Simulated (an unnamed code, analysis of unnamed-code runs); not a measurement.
# Li3As (P6_3/mmc), nudged elastic band: H_i hop between interstitial places (q = +1)

Wanted: path and barrier of a jump of H in Li3As (P6_3/mmc) at charge +1. The case: H_i hop between interstitial places, in a cell of 32 host atoms with 1 H put in.

Main program and level: unnamed code; plane-wave PAW DFT, PBEsol; nudged elastic band between two relaxed defect structures at fixed charge in a uniform background.

## Step 1: Starting point

The cell holds 33 atoms: 24 Li, 8 As and 1 H. Its edges and angles: a = 10.769 Å, b = 10.769 Å, c = 8.859 Å, α = 128.8°, β = 128.8°, γ = 88.3°. It derives from Li3As (space group P6_3/mmc). Nearest the centre at fractional (0.500, 0.500, 1.000): H33 at 0.68 Å, Li4 at 1.93 Å, Li5 at 1.93 Å, Li13 at 2.58 Å, Li15 at 2.58 Å, Li16 at 2.58 Å, Li21 at 2.58 Å, Li22 at 2.58 Å. The cell carries charge +1.

The cell's shortest repeat is 8.7 Å.

## Step 2: Relaxation of the start point, charge +1

The ends come first: from an unrelaxed start the top is counted from too high an energy, and the barrier comes out too low. Small random displacements break the symmetry of the ideal sites, so that the defect can distort if it gains by it. The charge of +1 is set by the electron count, and a uniform background keeps the cell neutral.

qp1.start/input.yaml reads:

```yaml
crystal:
  lattice:
    - [-6.49354879, 3.7490522, 7.72919094]
    - [6.49354879, -3.7490522, 7.72919094]
    - [2.1645163, 3.74905214, -7.72919094]
  atoms:
    - { symbol: Li, position: [0.125, 0.125, 0.0] }
    - { symbol: Li, position: [0.125, 0.625, 0.5] }
    - { symbol: Li, position: [0.625, 0.125, 0.5] }
    - { symbol: Li, position: [0.625, 0.625, 0.0] }
    - { symbol: Li, position: [0.375, 0.375, 0.0] }
    - { symbol: Li, position: [0.375, 0.875, 0.5] }
    - { symbol: Li, position: [0.875, 0.375, 0.5] }
    - { symbol: Li, position: [0.875, 0.875, 0.0] }
    - { symbol: Li, position: [0.1256507, 0.45898404, 0.0] }
    - { symbol: Li, position: [0.1256507, 0.95898404, 0.5] }
    - { symbol: Li, position: [0.6256507, 0.45898404, 0.5] }
    - { symbol: Li, position: [0.6256507, 0.95898404, 0.0] }
    - { symbol: Li, position: [0.20898404, 0.3756507, 0.5] }
    - { symbol: Li, position: [0.20898404, 0.8756507, 0.0] }
    - { symbol: Li, position: [0.70898404, 0.3756507, 0.0] }
    - { symbol: Li, position: [0.70898404, 0.8756507, 0.5] }
    - { symbol: Li, position: [0.3743493, 0.04101596, 0.0] }
    - { symbol: Li, position: [0.3743493, 0.54101596, 0.5] }
    - { symbol: Li, position: [0.8743493, 0.04101596, 0.5] }
    - { symbol: Li, position: [0.8743493, 0.54101596, 0.0] }
    - { symbol: Li, position: [0.29101596, 0.1243493, 0.5] }
    - { symbol: Li, position: [0.29101596, 0.6243493, 0.0] }
    - { symbol: Li, position: [0.79101596, 0.1243493, 0.0] }
    - { symbol: Li, position: [0.79101596, 0.6243493, 0.5] }
    - { symbol: As, position: [0.45833333, 0.29166667, 0.5] }
    - { symbol: As, position: [0.45833333, 0.79166667, 0.0] }
    - { symbol: As, position: [0.95833333, 0.29166667, 0.0] }
    - { symbol: As, position: [0.95833333, 0.79166667, 0.5] }
    - { symbol: As, position: [0.04166667, 0.20833333, 0.5] }
    - { symbol: As, position: [0.04166667, 0.70833333, 0.0] }
    - { symbol: As, position: [0.54166667, 0.20833333, 0.0] }
    - { symbol: As, position: [0.54166667, 0.70833333, 0.5] }
    - { symbol: H, position: [0.421245, 0.421245, 0.842491] }
total_charge: 1
basis:
  ecutwfc: 420
  xc_grid: 2
hamiltonian:
  xc: pbesol
kpoints:
  mp_grid: { grid: [1, 1, 1], shift: [0.25, 0.25, 0.25] }
scf:
  occupations: { method: fixed }
  max_iter: 100
output:
  forces: true
relax:
  f_tol: 0.015
  max_steps: 70
  random_displacement: { amplitude: 0.03, seed: 6156 }
```

Started as:

```
dft run input.yaml --threads 4 --pin off --max-ram 7536MiB --backend cpu --events-out ev --progress --plain --runs-dir out
```

Numbers of over 12 decimals in the logs are rounded to 6 here.

Log:

```text
[... repeated set-up lines and file paths are left out, and long positions are rounded to six places ...]
The last accepted step is kept in <dir> (removed where the run ends without a failure and the disk answers)
Engine: dft, aarch64-unknown-linux-gnu
Pseudopotentials: kind: paw
Pseudopotential: Li, paw, valence charge 3, recommended cutoff 420 eV (normal), Li.paw
Pseudopotential: As, paw, valence charge 15, recommended cutoff 420 eV (normal), As.paw
Pseudopotential: H, paw, valence charge 1, recommended cutoff 420 eV (normal), H.paw
Functional definition: PBEsol
  exchange = pbesol_x
  correlation = pbesol_c
Crystal: 33 atoms, lattice volume = 501.772 Å³
Basis set: ecut = 420 eV, 9799 PW (Γ), exchange–correlation on 144×144×120 points (8 copies of the dense FFT grid, shifted against one another)
Bands: 129, of which v1, the nominal top of the filled ones, is band 96 counted from 1 (95 counted from 0)
Symmetry: 1 space group operations
k-points: 1
Non-local potential: Li, projectors of the file, l = 0: 3, l = 1: 2, l = 2: 1
Non-local potential: As, projectors of the file, l = 0: 2, l = 1: 2, l = 2: 3, l = 3: 1
Non-local potential: H, projectors of the file, l = 0: 2, l = 1: 1
PAW form: soft (Blöchl's): semilocal exchange-correlation on the pseudo side does not see the compensation charge
PAW frozen core: As, regenerated for the run's functional, and the local potential with it (the file was generated under x = pbe(κ = 0.804, μ = 0.219515), c = pbe(β = 0.066725))
PAW one-centre angular grid: Li, 110 points (default); XC on 64 Gauss nodes
PAW one-centre angular grid: As, 590 points (default); XC on 64 Gauss nodes
PAW one-centre angular grid: H, 110 points (default); XC on 64 Gauss nodes
Initial density: superposition of atomic densities (neutral atoms scaled as one to the charged cell's electrons: chi_scale 0, normalization atom), corrected by the library's trained network
Initial wavefunctions: pseudopotential atomic-orbital guess
Functional: x = pbesol(κ = 0.804, μ = 0.123457), c = pbesol(β = 0.046)
SCF iter   1: F=—  HF=-43419.309353 eV  |F-HF|=—  |Δ(HF+E_count)|=         —  Δρ=1.50e-2  dr2=2.16e0  ethr=1.77e-3  ⟨swp⟩=5.0  Hψ=365  notcnv=0  defer=31
preconditioner: auto → Resta (q_TF=auto, 2.325 Å⁻¹)  ε∞=3.3  [insulator: Δε(μ)=0.945 eV  Ē_g=8.697 eV  n_scr=102 (ndim 8)  ℏωp=13.3 eV  f_vac=0.000  ε∞_Penn≈3.3]
SCF iter   2: F=—  HF=-43418.728190 eV  |F-HF|=—  |Δ(HF+E_count)|=   5.81e-1  Δρ=5.82e-3  dr2=2.40e-1  ethr=1.13e-3  ⟨swp⟩=3.0  Hψ=164  notcnv=0  defer=31
SCF iter   3: F=—  HF=-43418.648298 eV  |F-HF|=—  |Δ(HF+E_count)|=   7.99e-2  Δρ=2.51e-3  dr2=3.33e-2  ethr=1.25e-4  ⟨swp⟩=3.0  Hψ=155  notcnv=0  defer=22
automatic band count: iteration 3 solves 120 bands in place of 129: the levels show a gap, and the empty bands left out lie too high to hold charge; the band table lists the bands solved (type scf.n_extra_bands for more)
SCF iter   4: F=—  HF=-43418.639681 eV  |F-HF|=—  |Δ(HF+E_count)|=   8.62e-3  Δρ=5.59e-4  dr2=2.57e-3  ethr=1.74e-5  ⟨swp⟩=3.0  Hψ=171  notcnv=0  defer=22
SCF iter   5: F=—  HF=-43418.639148 eV  |F-HF|=—  |Δ(HF+E_count)|=   5.33e-4  Δρ=1.82e-4  dr2=2.11e-4  ethr=1.34e-6  ⟨swp⟩=2.0  Hψ=176  notcnv=0  defer=22
SCF iter   6: F=—  HF=-43418.639132 eV  |F-HF|=—  |Δ(HF+E_count)|=   1.57e-5  Δρ=8.27e-5  dr2=3.74e-5  ethr=1.10e-7  ⟨swp⟩=2.0  Hψ=176  notcnv=0  defer=22
SCF iter   7: F=—  HF=-43418.639135 eV  |F-HF|=—  |Δ(HF+E_count)|=   3.14e-6  Δρ=2.50e-5  dr2=9.92e-6  ethr=1.95e-8  ⟨swp⟩=2.0  Hψ=176  notcnv=0  defer=22
SCF iter   8: F=-43418.639133 eV  HF=-43418.639133 eV  |F-HF|=1.78e-7  |Δ(HF+E_count)|=   1.87e-6  Δρ=7.74e-6  dr2=5.32e-7  ethr=2.93e-9  ⟨swp⟩=4.0  Hψ=302  notcnv=0
SCF 1 converged in 8 iterations: F = -43418.639133 eV  dr2 = 5.32e-7
  greatest PAW one-centre occupation: 1.000 electrons in one spin orbital (limit 2), on the Li atom at site 3 (counted from 0), in its partial waves of l = 0
relax step   1: F+E_penalty+E_count = -43418.63913304 eV  Δ(F+E_penalty+E_count) = +0.000e0 eV  max|allowed force component| = 5.777e-1 eV/Å  Δτ_max = 0.0000 Å  (8 SCF iters, dr2 threshold 5.63e-6 eV, accepted)
[... the SCF cycles and remarks between the steps are left out from here to the last step ...]
relax step   2: F+E_penalty+E_count = -43418.87910381 eV  Δ(F+E_penalty+E_count) = -2.400e-1 eV  max|allowed force component| = 3.815e-1 eV/Å  Δτ_max = 0.1949 Å  (5 SCF iters, dr2 threshold 2.09e-5 eV, accepted)
relax step   3: F+E_penalty+E_count = -43418.99142568 eV  Δ(F+E_penalty+E_count) = -1.123e-1 eV  max|allowed force component| = 1.988e-1 eV/Å  Δτ_max = 0.1944 Å  (6 SCF iters, dr2 threshold 9.09e-6 eV, accepted)
relax step   4: F+E_penalty+E_count = -43419.11102954 eV  Δ(F+E_penalty+E_count) = -1.196e-1 eV  max|allowed force component| = 3.118e-1 eV/Å  Δτ_max = 0.1953 Å  (6 SCF iters, dr2 threshold 1.07e-5 eV, accepted)
relax step   5: F+E_penalty+E_count = -43419.27927061 eV  Δ(F+E_penalty+E_count) = -1.682e-1 eV  max|allowed force component| = 7.367e-1 eV/Å  Δτ_max = 0.1951 Å  (5 SCF iters, dr2 threshold 2.64e-5 eV, accepted)
relax step   6: F+E_penalty+E_count = -43419.53045157 eV  Δ(F+E_penalty+E_count) = -2.512e-1 eV  max|allowed force component| = 7.429e-1 eV/Å  Δτ_max = 0.1950 Å  (5 SCF iters, dr2 threshold 1.00e-4 eV, accepted)
relax step   7: F+E_penalty+E_count = -43419.68675905 eV  Δ(F+E_penalty+E_count) = -1.563e-1 eV  max|allowed force component| = 9.298e-1 eV/Å  Δτ_max = 0.1952 Å  (5 SCF iters, dr2 threshold 1.00e-4 eV, accepted)
relax step   8: F+E_penalty+E_count = -43419.85587840 eV  Δ(F+E_penalty+E_count) = -1.691e-1 eV  max|allowed force component| = 2.380e-1 eV/Å  Δτ_max = 0.1919 Å  (5 SCF iters, dr2 threshold 1.00e-4 eV, accepted)
relax step   9: F+E_penalty+E_count = -43419.92249216 eV  Δ(F+E_penalty+E_count) = -6.661e-2 eV  max|allowed force component| = 9.769e-2 eV/Å  Δτ_max = 0.2000 Å  (6 SCF iters, dr2 threshold 3.71e-6 eV, accepted)
relax step  10: F+E_penalty+E_count = -43419.88974900 eV  Δ(F+E_penalty+E_count) = +3.274e-2 eV  max|allowed force component| = 5.468e-1 eV/Å  Δτ_max = 0.2000 Å  (7 SCF iters, dr2 threshold 6.25e-7 eV, rejected (line search))
relax step  11: F+E_penalty+E_count = -43419.93916830 eV  Δ(F+E_penalty+E_count) = -1.668e-2 eV  max|allowed force component| = 2.938e-2 eV/Å  Δτ_max = 0.0956 Å  (7 SCF iters, accepted)
relax step  12: F+E_penalty+E_count = -43419.94275334 eV  Δ(F+E_penalty+E_count) = -3.585e-3 eV  max|allowed force component| = 3.666e-2 eV/Å  Δτ_max = 0.0873 Å  (6 SCF iters, accepted)
relax step  13: F+E_penalty+E_count = -43419.93837238 eV  Δ(F+E_penalty+E_count) = +4.381e-3 eV  max|allowed force component| = 4.357e-2 eV/Å  Δτ_max = 0.0279 Å  (6 SCF iters, rejected (line search))
relax step  14: F+E_penalty+E_count = -43419.94389502 eV  Δ(F+E_penalty+E_count) = -1.142e-3 eV  max|allowed force component| = 8.998e-3 eV/Å  Δτ_max = 0.0134 Å  (6 SCF iters, accepted)
relax step  15: F+E_penalty+E_count = -43419.94436958 eV  Δ(F+E_penalty+E_count) = -4.746e-4 eV  max|allowed force component| = 8.136e-3 eV/Å  Δτ_max = 0.0119 Å  (5 SCF iters, accepted)
relax step  16: F+E_penalty+E_count = -43419.94475821 eV  Δ(F+E_penalty+E_count) = -3.886e-4 eV  max|allowed force component| = 7.221e-3 eV/Å  Δτ_max = 0.0219 Å  (6 SCF iters, accepted)
SCF iter   1: F=—  HF=-43419.944956 eV  |F-HF|=—  |Δ(HF+E_count)|=         —  Δρ=5.32e-4  dr2=8.37e-4  ethr=4.79e-6  ⟨swp⟩=5.0  Hψ=243  notcnv=0  defer=22
automatic band count: iteration 1 solves 120 bands in place of 129: the levels show a gap, and the empty bands left out lie too high to hold charge; the band table lists the bands solved (type scf.n_extra_bands for more)
SCF iter   2: F=—  HF=-43419.944932 eV  |F-HF|=—  |Δ(HF+E_count)|=   2.39e-5  Δρ=2.90e-4  dr2=2.66e-4  ethr=4.36e-7  ⟨swp⟩=1.0  Hψ=128  notcnv=0  defer=22
SCF iter   3: F=—  HF=-43419.944921 eV  |F-HF|=—  |Δ(HF+E_count)|=   1.16e-5  Δρ=2.07e-5  dr2=2.89e-6  ethr=1.39e-7  ⟨swp⟩=2.0  Hψ=182  notcnv=0  defer=16
SCF iter   4: F=—  HF=-43419.944936 eV  |F-HF|=—  |Δ(HF+E_count)|=   1.53e-5  Δρ=8.92e-6  dr2=4.72e-7  ethr=1.50e-9  ⟨swp⟩=2.0  Hψ=182  notcnv=0  defer=16
SCF iter   5: F=-43419.944936 eV  HF=-43419.944936 eV  |F-HF|=2.04e-10  |Δ(HF+E_count)|=   6.48e-8  Δρ=3.31e-6  dr2=6.02e-8  ethr=5.21e-11  ⟨swp⟩=4.0  Hψ=387  notcnv=0
SCF 17 converged in 5 iterations: F = -43419.944936 eV  dr2 = 6.02e-8
relax step  17: F+E_penalty+E_count = -43419.94493614 eV  Δ(F+E_penalty+E_count) = -1.779e-4 eV  max|allowed force component| = 6.090e-3 eV/Å  Δτ_max = 0.0208 Å  (5 SCF iters, accepted)
SCF converged after 5 iterations
Free energy (F): -43419.944936 eV
Harris-Foulkes:  -43419.944936 eV  (|F-HF|=2.04e-10)
Internal energy: -43419.944936 eV  (E = F + TS)
E sigma→0 (E₀):  -43419.944936 eV
Fermi energy:    3.860881 eV
--- Per-component energies (eV) ---
  E_band       = -4276.998363
  E_kinetic    = 1370.928657
  E_local      = -19928.900048  (includes V_loc(G=0)·N_el)
  E_nonlocal   = -6136.806390
  E_hartree    = 9918.323269
  E_xc         = -893.041119
  E_vxc        = -976.688647  (∫ρ·V_xc dr)
  E_paw        = -14820.650947  (= ΣΔE_a)
  E_vpaw       = 1557.818383  (= ΣTr[D̂ρ^β])
  E_aug_tail   = -0.000736  (compensation charges beyond the density's cutoff)
  E_ewald      = -12937.529051
  E_core_change = 7.731429  (= ΣΔE_core)
  E_smearing   = -0.000000  (= −TS)
  E_closure    = 0.000000  (closes the sum)
  E_deformation_potential = 13.285372  (in the stress; not in F)
  Σ components = -43419.944936   (vs F -43419.944936, Δ=0.00e0)
--- Forces (eV/Å), atoms counted from 1 ---
  atom   1  Li    -0.00201900     0.00137835     0.00034352
  atom   2  Li    -0.00067771     0.00176746    -0.00015619
  atom   3  Li    -0.00126988     0.00083681    -0.00132816
  atom   4  Li    -0.00024153     0.00293728    -0.00072561
  atom   5  Li     0.00133270    -0.00016843     0.00081717
  atom   6  Li     0.00086319    -0.00147778    -0.00012190
  atom   7  Li     0.00233010    -0.00099815     0.00194562
  atom   8  Li    -0.00066692    -0.00056927    -0.00086666
  atom   9  Li    -0.00144285    -0.00019517    -0.00050389
  atom  10  Li     0.00093825    -0.00135920    -0.00307111
  atom  11  Li     0.00127205     0.00109351    -0.00064029
  atom  12  Li    -0.00221549     0.00106115     0.00139433
  atom  13  Li     0.00119822    -0.00097700    -0.00173233
  atom  14  Li     0.00029476    -0.00223475    -0.00067750
  atom  15  Li    -0.00221583     0.00201916    -0.00053796
  atom  16  Li     0.00241586     0.00115966    -0.00032846
  atom  17  Li    -0.00151708    -0.00047242     0.00072834
  atom  18  Li     0.00138560     0.00119558     0.00124077
  atom  19  Li    -0.00034819     0.00001869    -0.00226422
  atom  20  Li     0.00062986    -0.00104812     0.00258369
  atom  21  Li    -0.00203048     0.00008192     0.00188575
  atom  22  Li     0.00255717    -0.00037361     0.00073051
  atom  23  Li    -0.00056299    -0.00137657    -0.00314707
  atom  24  Li     0.00084441     0.00081609     0.00246934
  atom  25  As    -0.00146134    -0.00310385    -0.00209301
  atom  26  As     0.00189314     0.00041200     0.00608967
  atom  27  As    -0.00125025     0.00209211     0.00259621
  atom  28  As    -0.00079708    -0.00544914    -0.00211855
  atom  29  As     0.00057774    -0.00095966    -0.00044172
  atom  30  As    -0.00165119     0.00087013    -0.00201739
  atom  31  As     0.00219020     0.00196781    -0.00284650
  atom  32  As    -0.00157560    -0.00096434    -0.00035476
  atom  33  H      0.00127595     0.00198744     0.00313472
  max |Σ_I F_I| component: 5.58e-5 eV/Å
--- Relaxed structure (17 steps of the walk, 15 accepted, 0 SCFs on fresh bases) ---
  F+E_penalty+E_count = -43419.94493614 eV   max|allowed force component| = 6.090e-3 eV/Å
  atoms:
    - { symbol: Li, position: [0.122989, 0.120482, -0.001787] }
    - { symbol: Li, position: [0.115814, 0.608604, 0.502676] }
    - { symbol: Li, position: [0.621825, 0.108396, 0.507716] }
    - { symbol: Li, position: [0.661457, 0.659610, 0.015742] }
    - { symbol: Li, position: [0.371655, 0.383663, 0.003997] }
    - { symbol: Li, position: [0.360759, 0.872276, 0.503814] }
    - { symbol: Li, position: [0.867627, 0.378480, 0.503560] }
    - { symbol: Li, position: [0.877577, 0.891060, 0.003176] }
    - { symbol: Li, position: [0.125805, 0.457943, -0.001140] }
    - { symbol: Li, position: [0.112477, 0.964629, 0.499017] }
    - { symbol: Li, position: [0.628252, 0.475580, 0.517597] }
    - { symbol: Li, position: [0.636164, 0.961212, 0.012987] }
    - { symbol: Li, position: [0.202121, 0.377581, 0.504449] }
    - { symbol: Li, position: [0.202035, 0.869671, -0.006420] }
    - { symbol: Li, position: [0.714027, 0.387550, 0.023597] }
    - { symbol: Li, position: [0.704022, 0.857949, 0.483448] }
    - { symbol: Li, position: [0.360838, 0.005285, -0.054900] }
    - { symbol: Li, position: [0.357246, 0.549280, 0.491728] }
    - { symbol: Li, position: [0.876356, 0.057149, 0.522202] }
    - { symbol: Li, position: [0.896289, 0.543777, 0.025132] }
    - { symbol: Li, position: [0.284054, 0.111601, 0.497397] }
    - { symbol: Li, position: [0.289514, 0.630870, 0.009755] }
    - { symbol: Li, position: [0.780434, 0.124451, -0.007804] }
    - { symbol: Li, position: [0.790077, 0.623746, 0.503432] }
    - { symbol: As, position: [0.457682, 0.290194, 0.500057] }
    - { symbol: As, position: [0.457029, 0.790960, 0.003705] }
    - { symbol: As, position: [0.958593, 0.292991, 0.006656] }
    - { symbol: As, position: [0.960325, 0.791064, 0.503512] }
    - { symbol: As, position: [0.038845, 0.210506, 0.503211] }
    - { symbol: As, position: [0.036963, 0.711401, 0.003183] }
    - { symbol: As, position: [0.537881, 0.211749, 0.005430] }
    - { symbol: As, position: [0.538129, 0.711484, 0.503885] }
    - { symbol: H, position: [0.456465, 0.382525, 0.723837] }
```

The job ended after 42 s (4 threads of Arm Neoverse V1, shared host; peak memory 0.73 GiB).

Step by step:

```tsv
step	energy less that of the first step (eV)	largest force component (eV/Å)
1	0.0000	0.5777
2	-0.2400	0.3815
3	-0.3523	0.1988
4	-0.4719	0.3118
5	-0.6401	0.7367
6	-0.8913	0.7429
7	-1.0476	0.9298
8	-1.2167	0.2380
9	-1.2834	0.0977
10	-1.2506	0.5468
11	-1.3000	0.0294
12	-1.3036	0.0367
13	-1.2992	0.0436
14	-1.3048	0.0090
15	-1.3052	0.0081
16	-1.3056	0.0072
17	-1.3058	0.0061
```

Relaxation steps 10, 13 were tried and not accepted.

The atoms that moved most (Å, from the sites as typed, ahead of the random displacement, the mean shift of all atoms taken out):

```tsv
atom	dx	dy	dz	length
H33	-0.737	-0.163	0.890	1.167
Li4	0.022	0.071	0.427	0.433
Li17	-0.264	-0.118	0.043	0.292
Li3	-0.071	0.084	-0.213	0.240
Li2	-0.042	0.042	-0.219	0.227
Li18	0.146	-0.121	-0.005	0.190
Li20	-0.071	0.171	-0.004	0.185
Li6	0.083	-0.024	-0.161	0.183
```

Final coordinates:

```xyz
33
Lattice="-6.4935 3.7491 7.7292 6.4935 -3.7491 7.7292 2.1645 3.7491 -7.7292" Properties=species:S:1:pos:R:3 pbc="T T T"
Li   -0.0201    0.0027    1.8957
Li    4.2880    0.0371    1.7139
Li   -2.2350    3.8283    1.7198
Li    0.0221    0.0659   10.0891
Li    0.0866   -0.0300    5.8071
Li    4.4121   -0.0289    5.6363
Li   -2.0863    3.7217    5.7393
Li    0.0944   -0.0386   13.6456
Li    2.1543   -1.2495    4.5207
Li    6.6136   -1.3239    4.4682
Li    0.1290    2.5129    4.5311
Li    2.1388   -1.1699   12.2460
Li    2.2312    1.2334    0.5816
Li    4.3214   -2.5271    8.3330
Li   -2.0689    1.3124    8.3319
Li    2.0460    1.2354    8.3361
Li   -2.4276    1.1272    3.2542
Li    2.3113    1.1236    3.2060
Li   -4.1892    5.0290    3.1790
Li   -2.2347    1.4158   10.9363
Li   -0.0432    2.5113   -0.7864
Li    2.2377   -1.2432    7.0384
Li   -4.2766    2.4301    7.0543
Li    0.0096    2.5110    7.0366
As   -0.0052    2.5027    1.9154
As    2.1764   -1.2380    9.6173
As   -4.3077    2.5203    9.6223
As   -0.0092    2.5223    9.6451
As    2.2039    1.2430   -1.9621
As    4.3864   -2.5166    5.7596
As   -2.1060    1.2430    5.7521
As    2.2164    1.2392    5.7639
H     1.0866    2.9909    0.8900
```

Neighbours of H33 at the end:

```tsv
atom	distance (Å)
As25	1.575
Li4	2.012
Li21	2.078
Li13	2.120
Li15	2.313
Li5	3.130
Li18	3.217
Li1	3.341
Li20	3.381
```

Among the atoms that came to bonding distance: As25–H33 1.58 Å (from 2.74).

Numbers from this step:

| Quantity | Value |
| --- | --- |
| free energy | -43419.9449 eV |
| largest move from the ideal geometry of this structure, a common shift of the far atoms taken out | 1.207 Å |

The relaxation gained 1.306 eV and ended with a largest force component of 0.0061 eV/Å.

(Continued in part 2 of 3.)

[Logs are printed without paths, hosts, clocks, repeated set-up lines and the standing remarks that a program may print on its own settings, such as how far it seeks lower states.]

[Hosts, paths, dates, database ids (printed as entryN), source tags and the programs' standing remarks are cut or masked in the printed files.]
